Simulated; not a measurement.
# CaSnO3 (R-3): the gap up the ladder of methods

What gap does each level of theory give for CaSnO3 (R-3), and in what time?

Main program and level: unnamed code; density functionals, hybrids and G0W0, plane waves, PAW.

Report form: the programs' logs are mostly left out.

In doubt: masses and optical values from hybrid runs of this build are listed as unsure (steps 7, 8), which bears on the screening that GW takes from such a start.

### Step 1. The starting structure

It takes space group R-3 (No. 148, trigonal). The conventional cell has a = 5.487 Å, b = 5.487 Å, c = 15.287 Å, α = 90.00°, β = 90.00°, γ = 120.00°. Nearest to Ca lie 6 O at 2.29 to 2.57 Å. Nearest to Sn lie 6 O at 2.01 to 2.06 Å. Nearest to O lie 2 Sn at 2.01 to 2.06 Å and 2 Ca at 2.29 to 2.57 Å. Farther neighbours and most contacts between anions are not listed.

Structure file:

```cif
data_structure
_symmetry_space_group_name_H-M 'R-3:H'
_symmetry_Int_Tables_number 148
_cell_length_a 5.4870
_cell_length_b 5.4870
_cell_length_c 15.2865
_cell_angle_alpha 90.000
_cell_angle_beta 90.000
_cell_angle_gamma 120.000
_cell_volume 398.58
loop_
_atom_site_label
_atom_site_type_symbol
_atom_site_symmetry_multiplicity
_atom_site_Wyckoff_symbol
_atom_site_fract_x
_atom_site_fract_y
_atom_site_fract_z
_atom_site_occupancy
Ca1 Ca 6 c 0.33333 0.66667 0.03367 1
Sn1 Sn 6 c 0.00000 0.00000 0.15530 1
O1 O 18 f 0.31533 0.03767 0.23767 1
```

The cell and positions come from the Crystallography Open Database and are kept as given unless a step says otherwise. The default PAW set here is soft_2. Its files were made with PBE.

### Step 2. LDA on the 6×6×6 mesh

Levels along a band path and on the mesh show where this functional puts the band edges.

This step: DFT, LDA, plane waves, PAW.

File input.yaml:

```yaml
crystal:
  lattice:
    - [2.7435189152, 1.5839713842, 5.0955018022]
    - [-2.7435189152, 1.5839713842, 5.0955018022]
    - [0.0, -3.1679427685, 5.0955018022]
  atoms:
    - { symbol: Ca, position: [0.633, 0.633, 0.633] }
    - { symbol: Ca, position: [0.367, 0.367, 0.367] }
    - { symbol: Sn, position: [0.8447, 0.8447, 0.8447] }
    - { symbol: Sn, position: [0.1553, 0.1553, 0.1553] }
    - { symbol: O, position: [0.8, 0.04, 0.447] }
    - { symbol: O, position: [0.04, 0.447, 0.8] }
    - { symbol: O, position: [0.447, 0.8, 0.04] }
    - { symbol: O, position: [0.2, 0.96, 0.553] }
    - { symbol: O, position: [0.96, 0.553, 0.2] }
    - { symbol: O, position: [0.553, 0.2, 0.96] }
kpoints:
  mp_grid: { grid: [6, 6, 6] }
  band_path:
    path:
      - [[0.0, 0.0, 0.0], [-0.5, -0.5, -0.5], [-0.5, -0.23108797, -0.76891203]]
      - [[-0.23108797, 0.23108797, -0.5], [0.0, 0.0, -0.5], [0.0, 0.0, 0.0], [0.0, 0.36554398, -0.36554398]]
      - [[-0.36554398, 0.0, -0.63445602], [-0.5, 0.0, -0.5], [0.0, 0.0, 0.0]]
    npoints: 10
hamiltonian:
  xc: lda
scf:
  occupations: { method: fermi_dirac, width: 0.02 }
  n_extra_bands: 7
output:
  eigenvalues: true
  write_density: true
  write_potential: true
  elf: true
  volumetric_format: npy
```

The run is started by

```
$ dft run input.yaml --threads 3 --pin off --max-ram 64512MiB --backend cuda --events-out ev --progress --plain --runs-dir out --devices 1 --max-vram 24GiB  # rebuilt from the run's record
```

Wall time 2.4 s (1 × NVIDIA H100 80GB HBM3 (shared by 3 runs) with 3 threads of AMD EPYC 7R13 (Zen 3), shared host); peak memory 1 GiB.

This step gave:

| Item | Value |
| --- | --- |
| filled bands | 42 |
| gap | 3.240 eV |
| valence top at | k = (0.167, 0.333, -0.167) |
| conduction bottom at | Γ |
| least direct gap | 3.586 eV |

Over mesh and path the gap is 3.240 eV, from k = (0.167, 0.333, -0.167) to k = Γ. The least direct gap found is 3.586 eV, at k = Γ.

### Step 3. LDA+SOC on the 6×6×6 mesh

This run has two-component orbitals with spin-orbit coupling.

This step: DFT, LDA with spin-orbit coupling, plane waves, PAW.

input.yaml, the sections that differ from step 2:

```yaml
kpoints:
  mp_grid: { grid: [6, 6, 6] }
  band_path:
    path:
      - [0.0, 0.0, 0.0]
      - [-0.5, -0.5, -0.5]
      - [-0.5, -0.23108797, -0.76891203]
      - [-0.23108797, 0.23108797, -0.5]
      - [0.0, 0.0, -0.5]
      - [0.0, 0.36554398, -0.36554398]
      - [-0.36554398, 0.0, -0.63445602]
      - [-0.5, 0.0, -0.5]
      - [0.1666666667, 0.3333333333, -0.1666666667]
    npoints: 1
scf:
  occupations: { method: fixed }
  n_extra_bands: 14
magnetization:
  noncollinear: true
  spin_orbit: true
output:
  eigenvalues: true
# crystal, hamiltonian: as in step 2
```

Wall time 6.8 s (1 × NVIDIA H100 80GB HBM3 (shared by 3 runs) with 3 threads); peak memory 1.1 GiB; 14 s of CPU time.

This step gave:

```yaml
gap: 3.243 eV
valence_top_at: k = (0.167, 0.333, -0.167)
conduction_bottom_at: Γ
least_direct_gap: 3.583 eV
```

Over mesh and listed points the gap is 3.243 eV, from k = (0.167, 0.333, -0.167) to k = Γ. The least direct gap found is 3.583 eV, at k = Γ. LDA+SOC against LDA: 3.243 − 3.240 = +0.003 eV, with the same mesh, set of files (read in its fully relativistic form for the spin-orbit run) and cutoff, and both edges at the same k points. The spin-orbit run sees mesh and listed points alone, so its gap is an upper bound: the coupling can move an edge off these points, and the change over the zone, its sign included where it is small, is not known.

### Step 4. HSE06 on the 4×4×4 mesh

HSE06 mixes in a quarter of exact exchange at short range.

This step: DFT, HSE06, plane waves, PAW.

input.yaml, as its differences from that of step 3:

```diff
@@ -17,3 +17,3 @@
 kpoints:
-  mp_grid: { grid: [6, 6, 6] }
+  mp_grid: { grid: [4, 4, 4] }
   band_path:
@@ -31,10 +31,11 @@
 hamiltonian:
-  xc: lda
+  xc: hse06
 scf:
   occupations: { method: fixed }
-  n_extra_bands: 14
-magnetization:
-  noncollinear: true
-  spin_orbit: true
+  n_extra_bands: 7
 output:
   eigenvalues: true
+  write_density: true
+  write_potential: true
+  elf: true
+  volumetric_format: npy
```

Run time: 36 s. Hardware: 1 × NVIDIA H100 80GB HBM3 (shared by 3 runs) with 3 threads; peak memory 1.6 GiB.

Numbers from this step:

| Item | Value |
| --- | --- |
| gap | 5.028 eV |
| valence top at | k = (0.167, 0.333, -0.167) |
| conduction bottom at | Γ |
| least direct gap | 5.331 eV |
| exact-exchange fraction | 0.25 |

Over mesh and listed points the gap is 5.028 eV, from k = (0.167, 0.333, -0.167) to k = Γ. The least direct gap found is 5.331 eV, at k = Γ. On the 4×4×4 mesh alone the same run gives 5.038 eV, so that mesh misses an edge of HSE06: 5.038 − 5.028 = +0.010 eV. HSE06 against LDA: 5.028 − 3.240 = +1.788 eV. The runs also differ in mesh (6×6×6 and 4×4×4), so how much of this comes from the functional alone is not known.

### Step 5. PBE0 on the 4×4×4 mesh

PBE0 mixes in a quarter of exact exchange at all distances.

This step: DFT, PBE0, plane waves, PAW.

input.yaml, as its differences from that of step 4:

```diff
@@ -31,3 +31,3 @@
 hamiltonian:
-  xc: hse06
+  xc: pbe0
 scf:
@@ -37,5 +37 @@
   eigenvalues: true
-  write_density: true
-  write_potential: true
-  elf: true
-  volumetric_format: npy
```

The job ended after 57 s (1 × NVIDIA H100 80GB HBM3 (shared by 3 runs) with 3 threads; peak memory 1.6 GiB).

Numbers from this step:

| Item | Value |
| --- | --- |
| gap | 5.757 eV |
| valence top at | k = (0.167, 0.333, -0.167) |
| conduction bottom at | Γ |
| least direct gap | 6.060 eV |
| exact-exchange fraction | 0.25 |

Over mesh and listed points the gap is 5.757 eV, from k = (0.167, 0.333, -0.167) to k = Γ. The least direct gap found is 6.060 eV, at k = Γ. On the 4×4×4 mesh alone the same run gives 5.767 eV, so that mesh misses an edge of PBE0: 5.767 − 5.757 = +0.010 eV. PBE0 against HSE06: 5.757 − 5.028 = +0.729 eV, with the same mesh, files and cutoff, and both edges at the same k points.

### Step 6. G0W0@LDA, 4×4×4 mesh, 853 empty bands, screening to 200 eV

G0W0 replaces the xc potential by a self-energy built once from the orbitals of the start. Levels are corrected in the window of bands that the input names, at points of the mesh.

This step: G0W0 on LDA, plane waves, PAW.

input.yaml, as its differences from that of step 5:

```diff
@@ -18,20 +18,11 @@
   mp_grid: { grid: [4, 4, 4] }
-  band_path:
-    path:
-      - [0.0, 0.0, 0.0]
-      - [-0.5, -0.5, -0.5]
-      - [-0.5, -0.23108797, -0.76891203]
-      - [-0.23108797, 0.23108797, -0.5]
-      - [0.0, 0.0, -0.5]
-      - [0.0, 0.36554398, -0.36554398]
-      - [-0.36554398, 0.0, -0.63445602]
-      - [-0.5, 0.0, -0.5]
-      - [0.1666666667, 0.3333333333, -0.1666666667]
-    npoints: 1
 hamiltonian:
-  xc: pbe0
+  xc: lda
 scf:
   occupations: { method: fixed }
-  n_extra_bands: 7
-output:
-  eigenvalues: true
+gw:
+  n_empty_bands: 853
+  ecut_chi: 200.0
+  qp_bands: [v3, c3]
+  qp_kpoints: band_edges
+  screening: { model: contour_deformation }
```

Elapsed: 86 s, on 1 × NVIDIA H100 80GB HBM3 (shared by 3 runs) with 3 threads; peak memory 3.5 GiB; 2.8 min of CPU time.

Numbers from this step:

* bands summed: 895
* RPA ε∞ on this mesh (eigenvalues): 3.399, 3.782, 3.782
* plane waves in the screening matrix: 851
* G0W0 gap over the corrected points: 5.184 eV
* k of the valence top: 0, 0.25, 0.25
* k of the conduction bottom: 0, 0, 0
* starting gap on the mesh: 3.268 eV
* Z at the valence top: 0.7585
* Z at the conduction bottom: 0.8268
* least direct G0W0 gap over the corrected points: 5.495 eV

Over all 14 irreducible mesh points the G0W0 gap is 5.184 eV, from k = (0.000, 0.250, 0.250) to k = Γ. The LDA gap of this run on the mesh is 3.268 eV. Other states bound it: the two that bound the G0W0 gap lie 3.279 eV apart in LDA, so state for state the correction is 5.184 − 3.279 = +1.905 eV, while gap against gap it is 5.184 − 3.268 = +1.916 eV.

### Step 7. G0W0@HSE06, 4×4×4 mesh, 853 empty bands, screening to 200 eV

This step: G0W0 on HSE06, plane waves, PAW.

input.yaml, as its differences from that of step 6:

```diff
@@ -19,3 +19,3 @@
 hamiltonian:
-  xc: lda
+  xc: hse06
 scf:
```

Wall time 4.7 min (1 × NVIDIA H100 80GB HBM3 (shared by 3 runs) with 3 threads); peak memory 4.2 GiB; 6.7 min of CPU time.

This step gave:

| Item | Value |
| --- | --- |
| bands summed | 895 |
| RPA ε∞ on this mesh (eigenvalues) | 2.758, 3.019, 3.019 |
| plane waves in the screening matrix | 851 |
| G0W0 gap over the corrected points | 5.981 eV |
| k of the valence top | 0, 0.25, 0.25 |
| k of the conduction bottom | 0, 0, 0 |
| starting gap on the mesh | 5.038 eV |
| Z at the valence top | 0.7981 |
| Z at the conduction bottom | 0.8581 |
| least direct G0W0 gap over the corrected points | 6.299 eV |

Over all 14 irreducible mesh points the G0W0 gap is 5.981 eV, from k = (0.000, 0.250, 0.250) to k = Γ. The HSE06 gap of this run on the mesh is 5.038 eV. The two states that bound the G0W0 gap lie that far apart at the start, so the correction of the gap is 5.981 − 5.038 = +0.943 eV. G0W0@HSE06 against G0W0@LDA with 895 bands: 5.981 − 5.184 = +0.797 eV, with the same mesh, files and cutoffs, and both edges at the same k points.

### Step 8. G0W0@PBE0, 4×4×4 mesh, 853 empty bands, screening to 200 eV

This step: G0W0 on PBE0, plane waves, PAW.

input.yaml, as its differences from that of step 7:

```diff
@@ -19,3 +19,3 @@
 hamiltonian:
-  xc: hse06
+  xc: pbe0
 scf:
```

Elapsed: 3.3 min, on 1 × NVIDIA H100 80GB HBM3 (shared by 3 runs) with 3 threads; peak memory 4.2 GiB.

Numbers from this step:

* bands summed: 895
* RPA ε∞ on this mesh (eigenvalues): 2.659, 2.897, 2.897
* plane waves in the screening matrix: 851
* G0W0 gap over the corrected points: 6.189 eV
* k of the valence top: 0, 0.25, 0.25
* k of the conduction bottom: 0, 0, 0
* starting gap on the mesh: 5.767 eV
* Z at the valence top: 0.8080
* Z at the conduction bottom: 0.8655
* least direct G0W0 gap over the corrected points: 6.508 eV

Over all 14 irreducible mesh points the G0W0 gap is 6.189 eV, from k = (0.000, 0.250, 0.250) to k = Γ. The PBE0 gap of this run on the mesh is 5.767 eV. The two states that bound the G0W0 gap lie that far apart at the start, so the correction of the gap is 6.189 − 5.767 = +0.422 eV. G0W0@PBE0 against G0W0@HSE06 with 895 bands: 6.189 − 5.981 = +0.208 eV, with the same mesh, files and cutoffs, and both edges at the same k points.

### Step 9. The ladder

Each gap is the least one over the points named; times are wall times on shared hosts, not benchmarks. A G0W0 time includes the run's own self-consistent start. Runs with listed points see these and the mesh alone, so an edge that moves elsewhere is missed. Rows marked * are further runs, not shown as steps, whose inputs differ from the G0W0 step on the same start in the columns given; solver thresholds can differ too.

```
     level   mesh       files, cutoff  bands summed, screening                          points  gap (eV)               valence top  conduction bottom  least direct gap (eV)     time
       LDA  6×6×6  soft_2 PAW, 420 eV                        -                   mesh and path     3.240    (0.167, 0.333, -0.167)                  Γ                  3.586    2.4 s
   LDA+SOC  6×6×6  soft_2 PAW, 420 eV                        -          mesh and listed points     3.243    (0.167, 0.333, -0.167)                  Γ                  3.583    6.8 s
     HSE06  4×4×4  soft_2 PAW, 420 eV                        -          mesh and listed points     5.028    (0.167, 0.333, -0.167)                  Γ                  5.331     36 s
      PBE0  4×4×4  soft_2 PAW, 420 eV                        -          mesh and listed points     5.757    (0.167, 0.333, -0.167)                  Γ                  6.060     57 s
 G0W0@LDA*  4×4×4  soft_2 PAW, 420 eV               182, 60 eV  all 14 irreducible mesh points     4.957     (0.000, 0.250, 0.250)                  Γ                  5.270     16 s
 G0W0@LDA*  4×4×4  soft_2 PAW, 420 eV              438, 120 eV  all 14 irreducible mesh points     5.091     (0.000, 0.250, 0.250)                  Γ                  5.409     23 s
  G0W0@LDA  4×4×4  soft_2 PAW, 420 eV              895, 200 eV  all 14 irreducible mesh points     5.184     (0.000, 0.250, 0.250)                  Γ                  5.495     86 s
 G0W0@LDA*  2×2×2  soft_2 PAW, 420 eV              438, 120 eV   all 4 irreducible mesh points     5.291  (-0.500, -0.500, -0.500)                  Γ                  5.416    5.2 s
G0W0@HSE06  4×4×4  soft_2 PAW, 420 eV              895, 200 eV  all 14 irreducible mesh points     5.981     (0.000, 0.250, 0.250)                  Γ                  6.299  4.7 min
 G0W0@PBE0  4×4×4  soft_2 PAW, 420 eV              895, 200 eV  all 14 irreducible mesh points     6.189     (0.000, 0.250, 0.250)                  Γ                  6.508  3.3 min
```

### Step 10. Summary of results

| Property | Result |
| --- | --- |
| LDA, over mesh and path | 3.240 eV |
| LDA+SOC, over mesh and listed points | 3.243 eV |
| HSE06, over mesh and listed points | 5.028 eV |
| PBE0, over mesh and listed points | 5.757 eV |
| G0W0@LDA (895 bands, 4×4×4), over all 14 irreducible mesh points | 5.184 eV |
| G0W0@HSE06, over all 14 irreducible mesh points | 5.981 eV |
| G0W0@PBE0, over all 14 irreducible mesh points | 6.189 eV |
| known limits | finite bands, screening cutoff and k mesh; no spin-orbit coupling in G0W0 |

**Reading.** The rows run from 3.240 eV (LDA) to 6.189 eV (G0W0@PBE0). They differ in mesh, bands and screening cutoff of G0W0 and the points over which the gap was sought as well as in level, so only pairs that share these are like for like. LDA+SOC against LDA: 3.243 − 3.240 = +0.003 eV, with the same mesh, set of files (read in its fully relativistic form for the spin-orbit run) and cutoff, and both edges at the same k points. The spin-orbit run sees mesh and listed points alone, so its gap is an upper bound: the coupling can move an edge off these points, and the change over the zone, its sign included where it is small, is not known. PBE0 against HSE06: 5.757 − 5.028 = +0.729 eV, with the same mesh, files and cutoff, and both edges at the same k points. G0W0@HSE06 against G0W0@LDA with 895 bands: 5.981 − 5.184 = +0.797 eV, with the same mesh, files and cutoffs, and both edges at the same k points. G0W0@PBE0 against G0W0@HSE06 with 895 bands: 6.189 − 5.981 = +0.208 eV, with the same mesh, files and cutoffs, and both edges at the same k points. G0W0@LDA (895 bands, 4×4×4) moves the gap of its own start on the mesh by 5.184 − 3.268 = +1.916 eV, with other states at the edges (they lie 3.279 eV apart at the start). Over mesh and path, LDA puts the valence top at k = (0.167, 0.333, -0.167), where no G0W0 correction was computed. The G0W0 gap over the whole zone is therefore not known from this run; at its settings it can only be equal to or under the 5.184 eV found, and no correction is carried over from another point. For the start itself the gap is 3.240 eV over mesh and path and 3.268 eV on the mesh of the G0W0 run, in runs that differ in mesh (6×6×6 and 4×4×4). G0W0@HSE06 moves the gap of its own start on the mesh by 5.981 − 5.038 = +0.943 eV, between the same two levels. Over mesh and listed points, HSE06 puts the valence top at k = (0.167, 0.333, -0.167), where no G0W0 correction was computed. The G0W0 gap over the whole zone is therefore not known from this run; at its settings it can only be equal to or under the 5.981 eV found, and no correction is carried over from another point. For the start itself the gap is 5.028 eV over mesh and listed points and 5.038 eV on the mesh of the G0W0 run. G0W0@PBE0 moves the gap of its own start on the mesh by 6.189 − 5.767 = +0.422 eV, between the same two levels. Over mesh and listed points, PBE0 puts the valence top at k = (0.167, 0.333, -0.167), where no G0W0 correction was computed. The G0W0 gap over the whole zone is therefore not known from this run; at its settings it can only be equal to or under the 6.189 eV found, and no correction is carried over from another point. For the start itself the gap is 5.757 eV over mesh and listed points and 5.767 eV on the mesh of the G0W0 run. What spin-orbit coupling does to the G0W0 levels was not computed, so no sum with the G0W0 gap is formed. For G0W0@LDA: from 182 bands and 60 eV to 895 bands and 200 eV the gap moves by 5.184 − 4.957 = +0.227 eV (rung by rung 4.957, 5.091, 5.184 eV); bands and screening cutoff rise together, so their parts are not told apart. A line in one over the bands through the two highest rungs gives 5.184 + (5.184 − 5.091) × 438 / (895 − 438) = 5.273 eV, and through the pair below 5.091 + (5.091 − 4.957) × 182 / (438 − 182) = 5.186 eV. The two differ by 0.087 eV, not under the 0.030 eV asked, so the law does not hold well over these rungs and the limit is not known. The other G0W0 rows are shown at one basis each (895 bands), so their distance from the limit is not known here. With the 2×2×2 mesh in place of the 4×4×4 mesh and all else as in the G0W0@LDA row with 438 bands, the gap differs by 5.291 − 5.091 = +0.200 eV, and that of the start by 3.448 − 3.268 = +0.180 eV; an edge lies at another k point, so this need not be the shift of one pair of states. The G0W0 runs are scalar-relativistic. G0W0@LDA runs of this series with other atomic data on the same mesh, not shown as steps, give 5.287 eV (hard PAW, 930 eV, 1314 bands, screening to 260 eV); where bands and cutoffs differ too, the part of the files is not isolated.

[Paths, hosts, dates, memory and timing lines, banners, echoed tables and standing remarks are left out of the program output.]

[Logs are printed without paths, hosts, clocks, repeated set-up lines and the standing remarks that a program may print on its own settings, such as how far it seeks lower states.]

[Runs of the session that timed out or met a known fault of the program may be left out.]

[Cells called generated may have been cut or substituted from an entry of the Crystallography Open Database or the Materials Project.]

[Hosts, paths, dates, database ids (printed as entryN), source tags and the programs' standing remarks are cut or masked in the printed files.]

[Where an RPA ε∞ is given, it is that of the G0W0 mesh and is not shown converged in it. Names of k-points follow the symmetry that the program found, which can be lower than the space group named. Band edges on a path are those of the sampled points; other points can move an edge, and change direct to indirect where valleys lie close.]

[Hybrid gaps are those of their k-mesh and are not shown converged in it.]
